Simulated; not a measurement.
## CeO2 (Fm-3m): G0W0 under other settings

A base run on CeO2 (Fm-3m), then changed inputs.

Program: an electronic-structure code. Level of theory: G0W0 on PBE, plane waves, PAW; PAW set soft_1. Results are calculated unless marked as measured.

In doubt: the elements are of a kind flagged for part-filled d or f shells, though by formal charges that shell is empty here, so the flag may not apply.

## (1) The structure

Symmetry: Fm-3m, No. 225, cubic system. Conventional cell: a = 5.407 Å, b = 5.407 Å, c = 5.407 Å, α = 90.00°, β = 90.00°, γ = 90.00°. Nearest to Ce lie 8 O at 2.34 Å. O has 4 Ce at 2.34 Å nearest. Farther neighbours and most contacts between anions are not listed.

The cell and positions come from the Crystallography Open Database and are kept as given unless a step says otherwise. Spin-orbit coupling is left out unless a step names it.

## (2) The base run: 6×6×6 mesh, 89 empty bands, screening to 100 eV, PAW set soft_1 files

G0W0 replaces the xc potential by the self-energy, built once from these orbitals. Only a window of levels is corrected, while the sums run over the empty bands that the input names. This step takes PAW set soft_1 files.

The input, input.yaml:

```yaml
crystal:
  lattice:
    - [0.0, 2.70365, 2.70365]
    - [2.70365, 0.0, 2.70365]
    - [2.70365, 2.70365, 0.0]
  atoms:
    - { symbol: Ce, position: [0.0, 0.0, 0.0] }
    - { symbol: O, position: [0.25, 0.25, 0.25] }
    - { symbol: O, position: [0.75, 0.75, 0.75] }
kpoints:
  mp_grid: { grid: [6, 6, 6] }
hamiltonian:
  xc: pbe
  pseudopotentials: { kind: paw, paw: { folder: soft_1 } }
scf:
  occupations: { method: fixed }
gw:
  n_empty_bands: 89
  ecut_chi: 100
  qp_bands: [v2, c2]
  qp_kpoints: band_edges
  screening: { model: contour_deformation }
```

Run with:

```console
dft run input.yaml --threads 3 --pin off --max-ram 92160MiB --backend cuda --events-out ev --progress --plain --runs-dir out --devices 1 --max-vram 13GiB
```

Numbers of over 12 decimals in the logs are rounded to 6 here.

What it wrote:

```text
GPUs: using 1 of 1 available (devices: 1).
Engine: dft, x86_64-unknown-linux-gnu
Pseudopotentials: kind: paw
Pseudopotential: Ce, paw, valence charge 12, recommended cutoff 420 eV (normal), soft_1/Ce.paw
Pseudopotential: O, paw, valence charge 6, recommended cutoff 420 eV (normal), soft_1/O.paw
Functional definition: PBE
  parameter kappa = 0.804
  parameter beta = 0.066725
  exchange = pbe_x(kappa = kappa, mu = beta*pi^2/3)
  correlation = pbe_c(beta = beta)
device memory: the entry about to start is reckoned to put 0.5 GiB on a device that reports 51.1 GiB free (of which the cap on the GPU budget leaves the run 13.0 GiB)
GPU FFT provider: cuFFT
GPU libraries: cuBLAS 13.8.2, cuFFT 12.4.0, cuSOLVER 12.3.4
Crystal: 3 atoms, lattice volume = 39.526 Å³
Basis set: ecut = 420 eV, 749 PW (Γ)
Bands: 16, of which v1, the nominal top of the filled ones, is band 12 counted from 1 (11 counted from 0)
Symmetry: 48 space group operations
Space group: Fm-3m (ITA 225), of the structure as read, at distance tolerance 3.4e-5 Å
k-points: 16 of 216
Non-local potential: Ce, projectors of the file, l = 0: 3, l = 1: 2, l = 2: 2, l = 3: 3
Non-local potential: O, projectors of the file, l = 0: 2, l = 1: 2, l = 2: 1
PAW form: soft (Blöchl's): semilocal exchange-correlation on the pseudo side does not see the compensation charge
PAW one-centre angular grid: Ce, 590 points (default); XC on 64 Gauss nodes
PAW one-centre angular grid: O, 110 points (default); XC on 64 Gauss nodes
Initial density: superposition of atomic densities (chi_scale 0.1, normalization cell, long waves kept (reshape's long-wave potential 0.00 eV rms))
Initial wavefunctions: pseudopotential atomic-orbital guess
GPU buffer pool allocated for 19683 grid points (all kernels)
GPU transforms: local potential and band sums: pruned to the plane-wave sphere, on 25×25×25
Functional: x = pbe(κ = 0.804, μ = 0.219515), c = pbe(β = 0.066725)
SCF iter   1: F=—  HF=-7716.061747 eV  |F-HF|=—  |Δ(HF+E_count)|=         —  Δρ=4.82e-2  dr2=6.40e-1  ethr=3.10e-3  ⟨swp⟩=4.0  Hψ=1022  notcnv=0  defer=17
preconditioner: auto → none  [insulator: Δε(μ)=2.178 eV  Ē_g=10.308 eV  n_scr=14 (ndim 8)  ℏωp=27.7 eV  f_vac=0.000  ε∞_Penn≈8.2]
SCF iter   2: F=—  HF=-7715.994605 eV  |F-HF|=—  |Δ(HF+E_count)|=   6.71e-2  Δρ=2.18e-2  dr2=1.40e-1  ethr=2.67e-3  ⟨swp⟩=2.8  Hψ=480  notcnv=0  defer=9
SCF iter   3: F=—  HF=-7716.029597 eV  |F-HF|=—  |Δ(HF+E_count)|=   3.50e-2  Δρ=1.48e-2  dr2=1.07e-1  ethr=5.82e-4  ⟨swp⟩=2.9  Hψ=450  notcnv=0  defer=8
SCF iter   4: F=—  HF=-7716.016413 eV  |F-HF|=—  |Δ(HF+E_count)|=   1.32e-2  Δρ=4.37e-3  dr2=6.33e-3  ethr=4.44e-4  ⟨swp⟩=2.6  Hψ=404  notcnv=0  defer=11
[...]
k-point 2: bands = [... 8 lower, 8.9174, 9.7371, 10.0317, 10.0317, 13.0370, 13.0370, 13.0886, 13.1504]
  k-point 15: bands = [... 8 lower, 9.7130, 9.8897, 10.0783, 10.1820, 12.9046, 12.9851, 12.9950, 13.1496]
--- G₀W₀: contour deformation, 6 samples at zero and on the imaginary axis and 1 off it, 216 q-points, 89 empty bands' worth ---
  eigenvalues of the whole cell's RPA ε∞ on this k-mesh (on a slab, of 1 + 4πα/V) = 7.6516, 7.6516, 7.6516; static W/v taken at q = 0 is 0.130691
  bands read: the sum over 101 bands ends inside a degenerate multiplet in 2 slots, whose members it reads at an even weight; the widest, k=3: bands 101 to 102 (counted from 1) at 1/2 each
  gw.qp_kpoints: band_edges: 16 of 16 stored k-points solved, in 1 pass; an edge of the gap read off the rows below is read off those points alone
  `?` marks the rows in doubt; gw_qp.tsv's column doubts and the gw_qp event give each row's grounds
    ik  band        ε_KS         Σx   Σc(E_QP)       V_xc       Z   E_QP_lin       E_QP  E_QP is
     0    11     10.2227   -25.9571     3.4587   -22.8741  0.6783    10.5949    10.5985  root
     0    12     10.2227   -25.9571     3.4587   -22.8741  0.6783    10.5949    10.5985  root
     0    13     13.1432   -23.6621   -12.9965   -38.5726  0.5528    15.5215    15.0571  root ?
     0    14     13.1432   -23.6621   -12.9965   -38.5726  0.5528    15.5215    15.0571  root ?
     1    11     10.1314   -25.6074     3.6844   -22.2117  0.6799    10.4177    10.4200  root
     1    12     10.1314   -25.6074     3.6844   -22.2117  0.6799    10.4177    10.4200  root
     1    13     13.1149   -23.5377   -12.8138   -38.2693  0.5564    15.4865    15.0327  root ?
     1    14     13.1149   -23.5377   -12.8138   -38.2693  0.5564    15.4865    15.0327  root ?
     2    11     10.0317   -25.5288     3.8579   -21.9068  0.6810    10.2660    10.2676  root
     2    12     10.0317   -25.5288     3.8579   -21.9068  0.6810    10.2660    10.2676  root
     2    13     13.0370   -23.5552   -12.5126   -38.0059  0.5625    15.4163    14.9752  root ?
     2    14     13.0370   -23.5552   -12.5126   -38.0059  0.5625    15.4163    14.9752  root ?
     3    11     10.0479   -25.9106     3.7851   -22.4116  0.6807    10.3317    10.3340  root
     3    12     10.0479   -25.9106     3.7851   -22.4116  0.6807    10.3317    10.3340  root
     3    13     12.8147   -23.1984   -11.4573   -36.6457  0.5844    15.1811    14.8047  root ?
     3    14     13.0016   -23.6853   -12.4484   -38.0850  0.5639    15.3942    14.9529  root ?
[...]
14    11      9.9870   -26.2997     3.9879   -22.6067  0.6792    10.2795    10.2820  root
    14    12     10.5871   -25.8841     4.4338   -21.5474  0.6949    10.6840    10.6843  root
    14    13     12.8772   -23.2100   -11.6550   -36.8264  0.5787    15.2230    14.8386  root ?
    14    14     13.0002   -23.7346   -12.3431   -38.0245  0.5649    15.3846    14.9470  root ?
    15    11     10.0783   -26.0712     4.2653   -22.0263  0.6789    10.2973    10.2988  root
    15    12     10.1820   -26.0898     4.2610   -22.0479  0.6806    10.3996    10.4010  root
    15    13     12.9046   -23.3733   -11.7927   -37.1234  0.5755    15.2585    14.8620  root ?
    15    14     12.9851   -23.8133   -12.2572   -38.0180  0.5660    15.3680    14.9326  root ?
[key lines of the parts left out:]
SCF converged after 8 iterations
Free energy (F): -7716.016495 eV
Fermi energy:    10.732522 eV
```

Run time: 16 s. Hardware: 1 × NVIDIA H100 80GB HBM3 (shared by 6 runs) with 3 threads of AMD EPYC 7R13 (Zen 3), shared host; peak memory 1 GiB; 25 s of CPU time.

The column dr2 measures how far the density is from self-consistency, as an energy; F and HF (Harris–Foulkes) agree once it is small.

This step gave:

```
bands summed                                 : 101
RPA ε∞ on this mesh (eigenvalues)            : 7.652, 7.652, 7.652
plane waves in the screening matrix          : 89
q-points in the mesh                         : 216
G0W0 gap on the mesh                         : 3.811 eV
k of the valence top                         : 0, 0.1667, -0.1667
k of the conduction bottom                   : 0, 0, -0.5
starting gap on the mesh                     : 2.082 eV
Z at the valence top                         : 0.6863
Z at the conduction bottom                   : 0.5844
least direct G0W0 gap on the computed points : 3.896 eV
```

The gap on the mesh goes from 2.08 eV to 3.81 eV, a correction of +1.73 eV, though a band edge has moved to another state. The program marks an edge row as in doubt.

## (3) Variant: coarser q mesh

input.yaml, as its differences from that of step 2:

```diff
@@ -22 +22,2 @@
   screening: { model: contour_deformation }
+  q_mesh: [3, 3, 3]
```

What it wrote:

```text
GPUs: using 1 of 1 available (devices: 1).
[...]
GPU FFT provider: cuFFT
GPU libraries: cuBLAS 13.8.2, cuFFT 12.4.0, cuSOLVER 12.3.4
Crystal: 3 atoms, lattice volume = 39.526 Å³
Basis set: ecut = 420 eV, 749 PW (Γ)
Bands: 16, of which v1, the nominal top of the filled ones, is band 12 counted from 1 (11 counted from 0)
Symmetry: 48 space group operations
[...]
k-points: 16 of 216
[...]
GPU buffer pool allocated for 19683 grid points (all kernels)
[...]
SCF iter   1: F=—  HF=-7716.061747 eV  |F-HF|=—  |Δ(HF+E_count)|=         —  Δρ=4.82e-2  dr2=6.40e-1  ethr=3.10e-3  ⟨swp⟩=4.0  Hψ=1022  notcnv=0  defer=17
[...]
SCF iter   8: F=-7716.016495 eV  HF=-7716.016495 eV  |F-HF|=2.28e-8  |Δ(HF+E_count)|=   1.15e-7  Δρ=7.72e-6  dr2=3.03e-8  ethr=4.17e-10  ⟨swp⟩=5.8  Hψ=998  notcnv=0
SCF 1 converged in 8 iterations: F = -7716.016495 eV  dr2 = 3.03e-8
[...]
3    11     10.0479   -25.9809     3.8478   -22.4116  0.6798    10.3242    10.3263  root
     3    12     10.0479   -25.9809     3.8478   -22.4116  0.6798    10.3242    10.3263  root
     3    13     12.8147   -23.1459   -11.5095   -36.6457  0.5845    15.1969    14.8050  root ?
     3    14     13.0016   -23.6921   -12.4375   -38.0850  0.5648    15.4089    14.9571  root ?
[...]
14    11      9.9870   -26.3765     4.0586   -22.6067  0.6776    10.2733    10.2757  root
    14    12     10.5871   -25.9830     4.5243   -21.5474  0.6933    10.6756    10.6759  root
    14    13     12.8772   -23.1821   -11.6776   -36.8264  0.5792    15.2379    14.8439  root ?
    14    14     13.0002   -23.7235   -12.3475   -38.0245  0.5656    15.4011    14.9537  root ?
    15    11     10.0783   -26.1414     4.3285   -22.0263  0.6781    10.2904    10.2917  root
    15    12     10.1820   -26.1582     4.3215   -22.0479  0.6800    10.3918    10.3931  root
    15    13     12.9046   -23.3532   -11.8063   -37.1234  0.5761    15.2747    14.8685  root ?
    15    14     12.9851   -23.7931   -12.2725   -38.0180  0.5666    15.3841    14.9375  root ?
[key lines of the parts left out:]
SCF converged after 8 iterations
Free energy (F): -7716.016495 eV
Fermi energy:    10.732522 eV
```

The job ended after 6.9 s (1 × NVIDIA H100 80GB HBM3 (shared by 6 runs) with 3 threads; peak memory 1 GiB).

Against the base:

```
setting  base    variant
 q mesh     -  [3, 3, 3]
```

```
                                    quantity  variant   base
                    starting gap on the mesh    2.082  2.082
                        G0W0 gap on the mesh    3.818  3.811
least direct G0W0 gap on the computed points    3.910  3.896
                        Z at the valence top    0.685  0.686
                  Z at the conduction bottom    0.584  0.584
```

## (4) Variant: wavefunction cutoff

input.yaml, as its differences from that of step 3:

```diff
@@ -22,2 +22,3 @@
   screening: { model: contour_deformation }
-  q_mesh: [3, 3, 3]
+basis:
+  ecutwfc: 700
```

What it wrote:

```text
GPUs: using 1 of 1 available (devices: 1).
[...]
GPU FFT provider: cuFFT
GPU libraries: cuBLAS 13.8.2, cuFFT 12.4.0, cuSOLVER 12.3.4
Crystal: 3 atoms, lattice volume = 39.526 Å³
Basis set: ecut = 700 eV, 1687 PW (Γ)
Bands: 16, of which v1, the nominal top of the filled ones, is band 12 counted from 1 (11 counted from 0)
Symmetry: 48 space group operations
[...]
k-points: 16 of 216
[...]
GPU buffer pool allocated for 46656 grid points (all kernels)
[...]
SCF iter   1: F=—  HF=-7716.068222 eV  |F-HF|=—  |Δ(HF+E_count)|=         —  Δρ=4.82e-2  dr2=6.41e-1  ethr=3.10e-3  ⟨swp⟩=4.0  Hψ=1064  notcnv=0  defer=14
[...]
SCF iter   8: F=-7716.023308 eV  HF=-7716.023308 eV  |F-HF|=5.52e-8  |Δ(HF+E_count)|=   2.46e-7  Δρ=1.17e-5  dr2=7.01e-8  ethr=4.17e-10  ⟨swp⟩=3.6  Hψ=977  notcnv=0
SCF 1 converged in 8 iterations: F = -7716.023308 eV  dr2 = 7.01e-8
[...]
3    11     10.0480   -25.9110     3.7848   -22.4119  0.6807    10.3314    10.3337  root
     3    12     10.0480   -25.9110     3.7848   -22.4119  0.6807    10.3314    10.3337  root
     3    13     12.8147   -23.1985   -11.4574   -36.6459  0.5844    15.1812    14.8047  root ?
     3    14     13.0017   -23.6856   -12.4486   -38.0855  0.5639    15.3943    14.9530  root ?
[...]
14    11      9.9871   -26.3000     3.9877   -22.6069  0.6792    10.2792    10.2816  root
    14    12     10.5872   -25.8847     4.4335   -21.5480  0.6949    10.6836    10.6838  root
    14    13     12.8772   -23.2102   -11.6551   -36.8267  0.5787    15.2231    14.8386  root ?
    14    14     13.0002   -23.7350   -12.3433   -38.0251  0.5649    15.3847    14.9470  root ?
    15    11     10.0784   -26.0710     4.2654   -22.0253  0.6789    10.2967    10.2982  root
    15    12     10.1821   -26.0909     4.2604   -22.0493  0.6806    10.3994    10.4008  root
    15    13     12.9046   -23.3735   -11.7927   -37.1237  0.5755    15.2585    14.8621  root ?
    15    14     12.9851   -23.8139   -12.2574   -38.0189  0.5660    15.3681    14.9327  root ?
[key lines of the parts left out:]
SCF converged after 8 iterations
Free energy (F): -7716.023308 eV
Fermi energy:    10.732598 eV
```

It took 13 s on 1 × NVIDIA H100 80GB HBM3 (shared by 6 runs) with 3 threads; peak memory 1.1 GiB; 16 s of CPU time.

The G0W0 gap on the mesh is 3.812 eV.

Against the base:

```
     setting  base  variant
typed cutoff     -      700
```

```
                                    quantity  variant   base
                    starting gap on the mesh    2.082  2.082
                        G0W0 gap on the mesh    3.812  3.811
least direct G0W0 gap on the computed points    3.897  3.896
                        Z at the valence top    0.686  0.686
                  Z at the conduction bottom    0.584  0.584
```

## (5) Variant: accuracy level

input.yaml, as its differences from that of step 4:

```diff
@@ -22,3 +22,2 @@
   screening: { model: contour_deformation }
-basis:
-  ecutwfc: 700
+accuracy: high
```

What it wrote:

```text
GPUs: using 1 of 1 available (devices: 1).
[...]
GPU FFT provider: cuFFT
GPU libraries: cuBLAS 13.8.2, cuFFT 12.4.0, cuSOLVER 12.3.4
Crystal: 3 atoms, lattice volume = 39.526 Å³
Basis set: ecut = 420 eV, 749 PW (Γ)
Bands: 16, of which v1, the nominal top of the filled ones, is band 12 counted from 1 (11 counted from 0)
Symmetry: 48 space group operations
[...]
k-points: 16 of 216
[...]
GPU buffer pool allocated for 27000 grid points (all kernels)
[...]
SCF iter   1: F=—  HF=-7716.061658 eV  |F-HF|=—  |Δ(HF+E_count)|=         —  Δρ=4.82e-2  dr2=6.40e-1  ethr=3.10e-3  ⟨swp⟩=4.0  Hψ=1022  notcnv=0  defer=17
[...]
SCF iter   8: F=-7716.016439 eV  HF=-7716.016439 eV  |F-HF|=1.78e-8  |Δ(HF+E_count)|=   1.03e-7  Δρ=6.99e-6  dr2=2.47e-8  ethr=4.17e-10  ⟨swp⟩=5.8  Hψ=998  notcnv=0
SCF 1 converged in 8 iterations: F = -7716.016439 eV  dr2 = 2.47e-8
[...]
3    11     10.0479   -25.9106     3.7850   -22.4116  0.6808    10.3316    10.3339  root
     3    12     10.0479   -25.9106     3.7850   -22.4116  0.6808    10.3316    10.3339  root
     3    13     12.8147   -23.1984   -11.4493   -36.6457  0.5844    15.1810    14.8127  root ?
     3    14     13.0016   -23.6853   -12.4472   -38.0851  0.5640    15.3941    14.9541  root ?
[...]
14    11      9.9870   -26.2996     3.9879   -22.6066  0.6792    10.2794    10.2819  root
    14    12     10.5871   -25.8840     4.4337   -21.5474  0.6949    10.6839    10.6841  root
    14    13     12.8772   -23.2100   -11.6488   -36.8264  0.5787    15.2230    14.8447  root ?
    14    14     13.0002   -23.7347   -12.3428   -38.0245  0.5649    15.3845    14.9473  root ?
    15    11     10.0783   -26.0711     4.2652   -22.0262  0.6789    10.2972    10.2987  root
    15    12     10.1819   -26.0898     4.2609   -22.0479  0.6807    10.3995    10.4009  root
    15    13     12.9046   -23.3733   -11.7870   -37.1234  0.5755    15.2584    14.8677  root ?
    15    14     12.9851   -23.8133   -12.2569   -38.0181  0.5660    15.3679    14.9329  root ?
[key lines of the parts left out:]
SCF converged after 8 iterations
Free energy (F): -7716.016439 eV
Fermi energy:    10.732502 eV
```

Run time: 14 s. Hardware: 1 × NVIDIA H100 80GB HBM3 (shared by 6 runs) with 3 threads; peak memory 1.1 GiB; 13 s of CPU time.

The G0W0 gap on the mesh is 3.819 eV.

Against the base:

```
 setting  base  variant
accuracy     -     high
```

```
                                    quantity  variant   base
                    starting gap on the mesh    2.082  2.082
                        G0W0 gap on the mesh    3.819  3.811
least direct G0W0 gap on the computed points    3.902  3.896
                        Z at the valence top    0.686  0.686
                  Z at the conduction bottom    0.584  0.584
```

## (6) Summary of results

```json
{
  "base": "3.81 eV, 16 s",
  "coarser q mesh": "3.82 eV, 6.9 s",
  "wavefunction cutoff": "3.81 eV, 13 s",
  "accuracy level": "3.82 eV, 14 s"
}
```

In words: Coarser q mesh: the gap moves by +0.01 eV and the time by a factor of 0.43; such settings are too crude to quote. Wavefunction cutoff: the gap moves by +0.0004 eV (the plane-wave cutoff goes from 420 to 700 eV). Accuracy level: the gap moves by +0.01 eV. All runs here use a coarse mesh and modest cutoffs; they test settings and are not final values. Empty 4f levels lie among the conduction bands. Their place in the start is unsure; it enters the screening, and the edge itself where they lie low. The runs have no spin polarisation. For a closed low-spin shell that is the natural state; where a d or f shell is open it is a constraint, and the gap is then not the crystal's own. The compound holds f electrons or empty f levels, where one-shot G0W0 is unsure. The many-body steps are scalar-relativistic: spin-orbit coupling is not in them. The program marks a band-edge row as in doubt, so the gap is less sure than its digits.

[Paths, hosts, dates, memory and timing lines, banners, echoed tables and standing remarks are left out of the program output.]

[Logs are printed without paths, hosts, clocks, repeated set-up lines and the standing remarks that a program may print on its own settings, such as how far it seeks lower states.]

[Runs of the session that timed out or met a known fault of the program may be left out.]

[Cells called generated may have been cut or substituted from an entry of the Crystallography Open Database or the Materials Project.]

[Hosts, paths, dates, database ids (printed as entryN), source tags and the programs' standing remarks are cut or masked in the printed files.]
